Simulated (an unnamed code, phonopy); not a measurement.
# Calculated records

### Yb (Fm-3m): phonons against volume

The structure is cubic, space group Fm-3m (No. 225). Conventional cell: a = 5.224 Å, b = 5.224 Å, c = 5.224 Å, α = 90.00°, β = 90.00°, γ = 90.00°. Yb has 12 Yb at 3.69 Å nearest.

| Item | Value |
| --- | --- |
| method | DFT PBE, scalar-relativistic, plane waves, PAW |
| program | unnamed code and phonopy 4.10.0 |
| settings of one run | cutoff 420 eV, 16×16×16 k-mesh, Gaussian occupations, smearing width 0.1 eV, 4×4×4 q-mesh |
| cost | 15 runs, 34 min in all on 4 threads of Arm Neoverse V1, shared host (the runs of this entry) |
| notes | The program’s warnings: eigensolver not converged. The gap is near zero in part of this series and the runs use smearing, so partly filled states at the band edge can make or hide a soft mode on these k-meshes; denser meshes were not tried. |
| volume expansion coefficient at 300 K | 57.06 1e-6/K |
| isothermal bulk modulus at 300 K | 18.46 GPa |
| C_P at 300 K | 25.17 J/mol-atom/K |
| Grüneisen parameter at 300 K | 0.929 |
| mean mode Grüneisen parameter at 300 K | 0.895 |

Near room temperature Yb expands by 57.1 × 10⁻⁶/K in volume by PBE, with C_P = 25.2 J/(mol K) per mole of atoms and B_T = 18.5 GPa. The table stops at 650 K because beyond it the fitted volume comes within 1 % of the largest computed cell, where the fit loses its support.

[Hosts, paths, dates, database ids (printed as entryN), source tags and the programs' standing remarks are cut or masked in the printed files.]

[A step with changed settings may run another functional than the one named; its input shows which.]
